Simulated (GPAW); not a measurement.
# Dielectric function and optical constants of AlP

Wanted: where AlP starts to absorb, how strongly, and its refractive index. The cell comes from an older database entry, whose edges can differ from later determinations, mostly by under a per cent.

Main program and level: GPAW 26.7.0; DFT, PBE, plane-wave PAW (GPAW data sets), scalar-relativistic, RPA, optical limit.

The database entry behind the starting cell differs from later determinations by our own check (0.1 to 0.3 % short, probably kX units), so it need not match the best structure at ambient conditions.

## 1. Set-up

It takes space group F-43m (No. 216, cubic). The conventional cell has a = 5.451 Å, b = 5.451 Å, c = 5.451 Å, α = 90.00°, β = 90.00°, γ = 90.00°. Nearest to P lie 4 Al at 2.36 Å. Al has 4 P at 2.36 Å nearest. Farther neighbours are not listed.

Structure file:

```cif
data_structure
_symmetry_space_group_name_H-M 'F-43m'
_symmetry_Int_Tables_number 216
_cell_length_a 5.4510
_cell_length_b 5.4510
_cell_length_c 5.4510
_cell_angle_alpha 90.000
_cell_angle_beta 90.000
_cell_angle_gamma 90.000
_cell_volume 161.97
loop_
_atom_site_label
_atom_site_type_symbol
_atom_site_symmetry_multiplicity
_atom_site_Wyckoff_symbol
_atom_site_fract_x
_atom_site_fract_y
_atom_site_fract_z
_atom_site_occupancy
P1 P 4 c 0.25000 0.25000 0.25000 1
Al1 Al 4 a 0.00000 0.00000 0.00000 1
```

## 2. Ground state

The self-consistent density comes first; it also tells whether there is a gap, which decides the occupations and the need for a Drude term.

This step: DFT, PBE, plane-wave PAW (GPAW data sets), scalar-relativistic, ground state (GPAW 26.7.0).

Contents of gs.py:

```python
from ase import Atoms
from ase.dft.bandgap import bandgap
from gpaw import GPAW, PW, FermiDirac

atoms = Atoms(['P', 'Al'],
              cell=[[0.000000000000, 2.725500000000, 2.725500000000],
                    [2.725500000000, 0.000000000000, 2.725500000000],
                    [2.725500000000, 2.725500000000, 0.000000000000]],
              scaled_positions=[[0.750000000000, 0.750000000000, 0.750000000000],
                                [0.000000000000, 0.000000000000, 0.000000000000]],
              pbc=[True, True, True])
atoms.calc = GPAW(mode=PW(500), xc='PBE', kpts={'size': (7, 7, 7), 'gamma': True},
                  occupations=FermiDirac(0.05), maxiter=150, txt='gs.txt')
print('energy (eV)', atoms.get_potential_energy())
print('Fermi level (eV)', atoms.calc.get_fermi_level())
print('valence electrons', atoms.calc.get_number_of_electrons())
print('gap (eV)', bandgap(atoms.calc, output=None)[0])
print('direct gap (eV)', bandgap(atoms.calc, direct=True, output=None)[0])
atoms.calc.write('gs.gpw')
```

On the command line:

```sh
> OMP_NUM_THREADS=1 python gs.py
```

Numbers of over 12 decimals in the logs are rounded to 6 here.

The program printed:

```text
__  _  _
 | _ |_)|_||  |
 |__||  | ||/\| - 26.7.0

Versions:
  Python: 3.12.14
  ASE:    3.29.0
  Numpy:  2.5.5
  Scipy:  1.18.1
  Libxc:  7.0.0

Input parameters:
  mode=PW(ecut=500.0),
  kpts=MonkhorstPack(size=(7, 7, 7), gamma=True),
  maxiter=150,
  occupations=Occupations(name='fermi-dirac', width=0.05, fixmagmom=False),
  xc=XC(name='PBE')

Diagonalizing LCAO Hamiltonian
Converting LCAO to pw mode

                    P

       Al

Atoms  # Å, Bohr magnetons
|   | symbol |        x |        y |        z |    initial magnetic moments |
| 0 |      P | 4.088250 | 4.088250 | 4.088250 | ( 0.0000,  0.0000,  0.0000) |
| 1 |     Al | 0.000000 | 0.000000 | 0.000000 | ( 0.0000,  0.0000,  0.0000) |

Unit cell  # Å
| periodic |        x |        y |        z |  lengths |    angles |
|      yes | 0.000000 | 2.725500 | 2.725500 | 3.854439 | 60.000000 |
|      yes | 2.725500 | 0.000000 | 2.725500 | 3.854439 | 60.000000 |
|      yes | 2.725500 | 2.725500 | 0.000000 | 3.854439 | 60.000000 |

Number of symmetries: 24
Symmetry operations  # r_c * U_cc + t_c -> r_c
|    | kind |            matrix            |
|  0 |  E   |  1, 0, 0,  0, 1, 0,  0, 0, 1 |
|  1 |  σ   |  1, 0, 0,  0, 0, 1,  0, 1, 0 |
|  2 |  σ   |  1, 0,-1,  0, 1,-1,  0, 0,-1 |
|  3 |  C3  |  1, 0,-1,  0, 0,-1,  0, 1,-1 |
|  4 |  C3  |  1,-1, 0,  0,-1, 1,  0,-1, 0 |
|  5 |  σ   |  1,-1, 0,  0,-1, 0,  0,-1, 1 |
|  6 |  σ   |  0, 1, 0,  1, 0, 0,  0, 0, 1 |
|  7 |  C3  |  0, 1, 0,  0, 0, 1,  1, 0, 0 |
|  8 |  C2  |  0, 1,-1,  1, 0,-1,  0, 0,-1 |
|  9 |  S4  |  0, 1,-1,  0, 0,-1,  1, 0,-1 |
| 10 |  C3  |  0, 0, 1,  1, 0, 0,  0, 1, 0 |
| 11 |  σ   |  0, 0, 1,  0, 1, 0,  1, 0, 0 |
| 12 |  S4  |  0, 0,-1,  1, 0,-1,  0, 1,-1 |
| 13 |  C3  |  0, 0,-1,  0, 1,-1,  1, 0,-1 |
| 14 |  S4  |  0,-1, 1,  1,-1, 0,  0,-1, 0 |
| 15 |  C2  |  0,-1, 1,  0,-1, 0,  1,-1, 0 |
| 16 |  C3  |  0,-1, 0,  1,-1, 0,  0,-1, 1 |
| 17 |  S4  |  0,-1, 0,  0,-1, 1,  1,-1, 0 |
| 18 |  S4  | -1, 1, 0, -1, 0, 1, -1, 0, 0 |
| 19 |  C3  | -1, 1, 0, -1, 0, 0, -1, 0, 1 |
| 20 |  C3  | -1, 0, 1, -1, 1, 0, -1, 0, 0 |
| 21 |  S4  | -1, 0, 1, -1, 0, 0, -1, 1, 0 |
| 22 |  σ   | -1, 0, 0, -1, 1, 0, -1, 0, 1 |
| 23 |  C2  | -1, 0, 0, -1, 0, 1, -1, 1, 0 |

BZ-sampling:
  Number of BZ points: 343
  Number of IBZ points: 20

  Monkhorst-Pack size: [7, 7, 7]
  Monkhorst-Pack shift: [0, 0, 0]

K-points  # in reciprocal-cell coordinates
|     |                                coordinates |     weight |
|   0 | (  0.00000000,   0.00000000,   0.00000000) | 0.00291545 |
|   1 | (  0.14285714,   0.14285714,   0.00000000) | 0.01749271 |
|   2 | (  0.14285714,   0.14285714,   0.14285714) | 0.02332362 |
|   3 | (  0.28571429,   0.14285714,   0.14285714) | 0.03498542 |
|   4 | (  0.28571429,   0.28571429,   0.00000000) | 0.01749271 |
|   5 | (  0.28571429,   0.28571429,   0.14285714) | 0.06997085 |
|   6 | (  0.28571429,   0.28571429,   0.28571429) | 0.02332362 |
|   7 | (  0.42857143,  -0.28571429,  -0.28571429) | 0.03498542 |
|   8 | (  0.42857143,   0.28571429,  -0.42857143) | 0.13994169 |
|   9 | (  0.42857143,   0.28571429,  -0.28571429) | 0.06997085 |
| ... |                                            |            |
|  19 | (  0.42857143,   0.42857143,   0.42857143) | 0.02332362 |

Plane wave coefficients: 1040
Cutoff: 500.0 eV

Spin-components: 1 (collinear spins)
Bands:           8
Projectors:      10
Spin-degeneracy: 2
Datatype:        complex128

Parallelization:
  kpt:    1
  domain: 1
  band:   1

Density:
  Valence electrons: 8.0
  Components: 1
  Grid points: [20 20 20]
  Charge: 0.0  # |e|

Potential:
  Grid points: [20 20 20]

species:
  P:
    name:    Phosphorus
    id:
    Z:       15.0
    valence: 5
    core:    10
    charge:  0.0  # [|e|]
    compensation charges:
      type: gauss
      rc: 0.30  # [Å]
      lmax: 2
    cutoffs:
      filter: 1.69  # [Å]
      core: 1.81  # [Å]
    projectors
    | kind |    occ | energy [eV] | rcut [Å] |
    |   3s |  2.000 |     -13.968 |    0.953 |
    |   3p |  3.000 |      -5.506 |    0.953 |
    |    s |        |      13.244 |    0.953 |
    |    p |        |      21.705 |    0.953 |
    |    d |        |       0.000 |    0.953 |

    Using partial waves for P as LCAO basis

  Al:
    name:    Aluminium
    id:
    Z:       13.0
    valence: 3
    core:    10
    charge:  0.0  # [|e|]
    compensation charges:
      type: gauss
      rc: 0.34  # [Å]
      lmax: 2
    cutoffs:
      filter: 1.91  # [Å]
      core: 2.36  # [Å]
    projectors
    | kind |    occ | energy [eV] | rcut [Å] |
    |   3s |  2.000 |      -7.753 |    1.085 |
    |   3p |  1.000 |      -2.712 |    1.085 |
    |    s |        |      19.459 |    1.085 |
    |    p |        |      24.499 |    1.085 |
    |    d |        |       0.000 |    1.085 |

    Using partial waves for Al as LCAO basis

Reference energy: -15906.336924  # eV

eigensolver:
  PPCG
  Converge bands: occupied
  niter=2

density mixing:
  MSR1-Mixer
  Pratt-step length: 0.05
  Maximum mixing coefficient: 0.75
  Old densities: 10
  SVD Regularization: 0.005
  Good broyden scale: 1.0
  Trust region scale: 1.0
  Backstep threshold: 4.0
  History deletion threshold: 6.0
  Fourier metric: weight=20.0, sigma=0.015

occupation numbers:
  Fermi-Dirac:
    width: 0.0500  # eV

poisson solver:
  ecut: 4000.0  # eV

xc functional:
  name: PBE with 2 nearest neighbor stencil

convergence criteria:
- Maximum [total energy] change in last 3 cyles: 0.0005 eV / valence electron
- Maximum integral of absolute [dens]ity change: 0.0001 electrons / valence electron
- Maximum integral of absolute [eigenst]ate change: 4e-08 eV^2 / valence electron
maximum number of iterations: 150

SCF iterations
|iter     |      energy | eigst |  dens |
|iter:   1||  -10.564893 | -0.22 |       |
|iter:   2||  -10.519186 | -2.24 | -0.78 |
|iter:   3||  -10.321194 | -1.62 | -0.81 |
|iter:   4||  -10.322796 | -3.02 | -1.48 |
|iter:   5||  -10.323139c| -4.23 | -2.04 |
|iter:   6||  -10.323184c| -5.63 | -2.76 |
|iter:   7||  -10.323186c| -7.10 | -3.65 |
|iter:   8||  -10.323186c| -8.33c| -4.21c|

Converged in 8 steps
SCF loop duration: 1.767 s (0.221 s/step)
Energy contributions relative to reference atoms: (reference = -15906.336924)

Energy contributions:
  Kinetic:          15.296583
  Coulomb:         -13.375942
  Zero:             -0.021386
  External:          0.000000
  Xc:              -12.222441
  Entropy:          -0.000000
  Spinorbit:         0.000000
  ----------------------------
  Free energy:     -10.323186
  Extrapolated:    -10.323186

dipole moment: (-6.402293, -6.402293, -6.402293)  # |e|*Ang

Fermi level: 5.133
Eigenvalues  # (at kpt = [0.000, 0.000, 0.000])
| band index |      eig [eV] | occ [0-2] |
|          0 |        -7.238 |     2.000 |
|          1 |         4.298 |     2.000 |
|          2 |         4.298 |     2.000 |
|          3 |         4.298 |     2.000 |
|          4 |         7.641 |     0.000 |
|          5 |         8.862 |     0.000 |
|          6 |         8.862 |     0.000 |
|          7 |         8.862 |     0.000 |

Gap: 1.696 eV
Transition (v -> c):
  (s=0, k=0, n=3, [0.00, 0.00, 0.00]) -> (s=0, k=16, n=4, [0.43, 0.43, 0.00])
Direct/indirect transitions are different
Direct gap: 3.343 eV
Transition at: (s=0, k=0, n=3, [0.00, 0.00, 0.00])

--- standard output ---
energy (eV) -10.323186
Fermi level (eV) 5.133052
valence electrons 8.0
gap (eV) 1.696117
direct gap (eV) 3.343276
```

It took 2.8 s on 1 thread of Arm Neoverse V2, shared host; peak memory 0.13 GiB.

Read-outs, printed or worked out from the files:

```
energy                 : -10.32 eV
Fermi energy           : 5.133 eV
gap on the k-mesh      : 1.696 eV
direct gap on the mesh : 3.343 eV
electrons              : 8
```

There is a gap, 1.70 eV on this mesh (points off the mesh can give less), so no carriers' term is needed.

## 3. Bands for the response

At the fixed density, many empty bands are solved on the mesh of the response, since the spectrum sums over them.

This step: DFT, PBE, plane-wave PAW (GPAW data sets), scalar-relativistic, bands at fixed density (GPAW 26.7.0).

Contents of nscf.py:

```python
from ase.dft.bandgap import bandgap
from gpaw import GPAW, FermiDirac

calc = GPAW('gs.gpw').fixed_density(kpts={'size': (11, 11, 11), 'gamma': True}, nbands=32, convergence={'bands': 26},
                                    occupations=FermiDirac(0.001), txt='nscf.txt')
print('gap (eV)', bandgap(calc, output=None)[0])
print('direct gap (eV)', bandgap(calc, direct=True, output=None)[0])
print('top band over the Fermi level (eV)', min(calc.get_eigenvalues(kpt=k)[25] for k in range(len(calc.get_ibz_k_points()))) - calc.get_fermi_level())
calc.write('full.gpw', mode='all')
```

On the command line:

```sh
> OMP_NUM_THREADS=1 python nscf.py
```

The program printed:

```text
Diagonalizing LCAO Hamiltonian
Converting LCAO to pw mode
convergence criteria:
- Maximum integral of absolute [eigenst]ate change: 4e-08 eV^2 / valence electron
maximum number of iterations: 150

SCF iterations
|iter     |      energy | eigst |  dens |
|iter:   1||             | +3.48 |       |
|iter:   2||             | +1.73 |       |
|iter:   3||             | -0.47 |       |
|iter:   4||             | -1.92 |       |
|iter:   5||             | -3.52 |       |
|iter:   6||             | -4.84 |       |
|iter:   7||             | -6.39 |       |
|iter:   8||             | -7.39 |       |
|iter:   9||             | -8.00c|       |
SCF steps: 9
  __  _  _
 | _ |_)|_||  |
 |__||  | ||/\| - 26.7.0

Versions:
  Python: 3.12.14
  ASE:    3.29.0
  Numpy:  2.5.5
  Scipy:  1.18.1
  Libxc:  7.0.0

Input parameters:
  mode=PW(ecut=500.0),
  convergence={'bands': 26},
  gpts=array([20, 20, 20]),
  kpts=MonkhorstPack(size=(11, 11, 11), gamma=True),
  maxiter=150,
  nbands=32,
  occupations=Occupations(name='fermi-dirac', width=0.001, fixmagmom=False),
  parallel={},
  xc=XC(name='PBE')

--- standard output ---
gap (eV) 1.619547
direct gap (eV) 3.343276
top band over the Fermi level (eV) 28.507079
```

It took 19 s on 1 thread; peak memory 0.17 GiB.

Read-outs, printed or worked out from the files:

```
gap on the k-mesh : 1.620 eV
```

[end of part 1 of 2]

[Machine, clock and banner lines and Python warnings are left out of the logs.]

[Logs are printed without paths, hosts, clocks, repeated set-up lines and the standing remarks that a program may print on its own settings, such as how far it seeks lower states.]

[Hosts, paths, dates, database ids (printed as entryN), source tags and the programs' standing remarks are cut or masked in the printed files.]
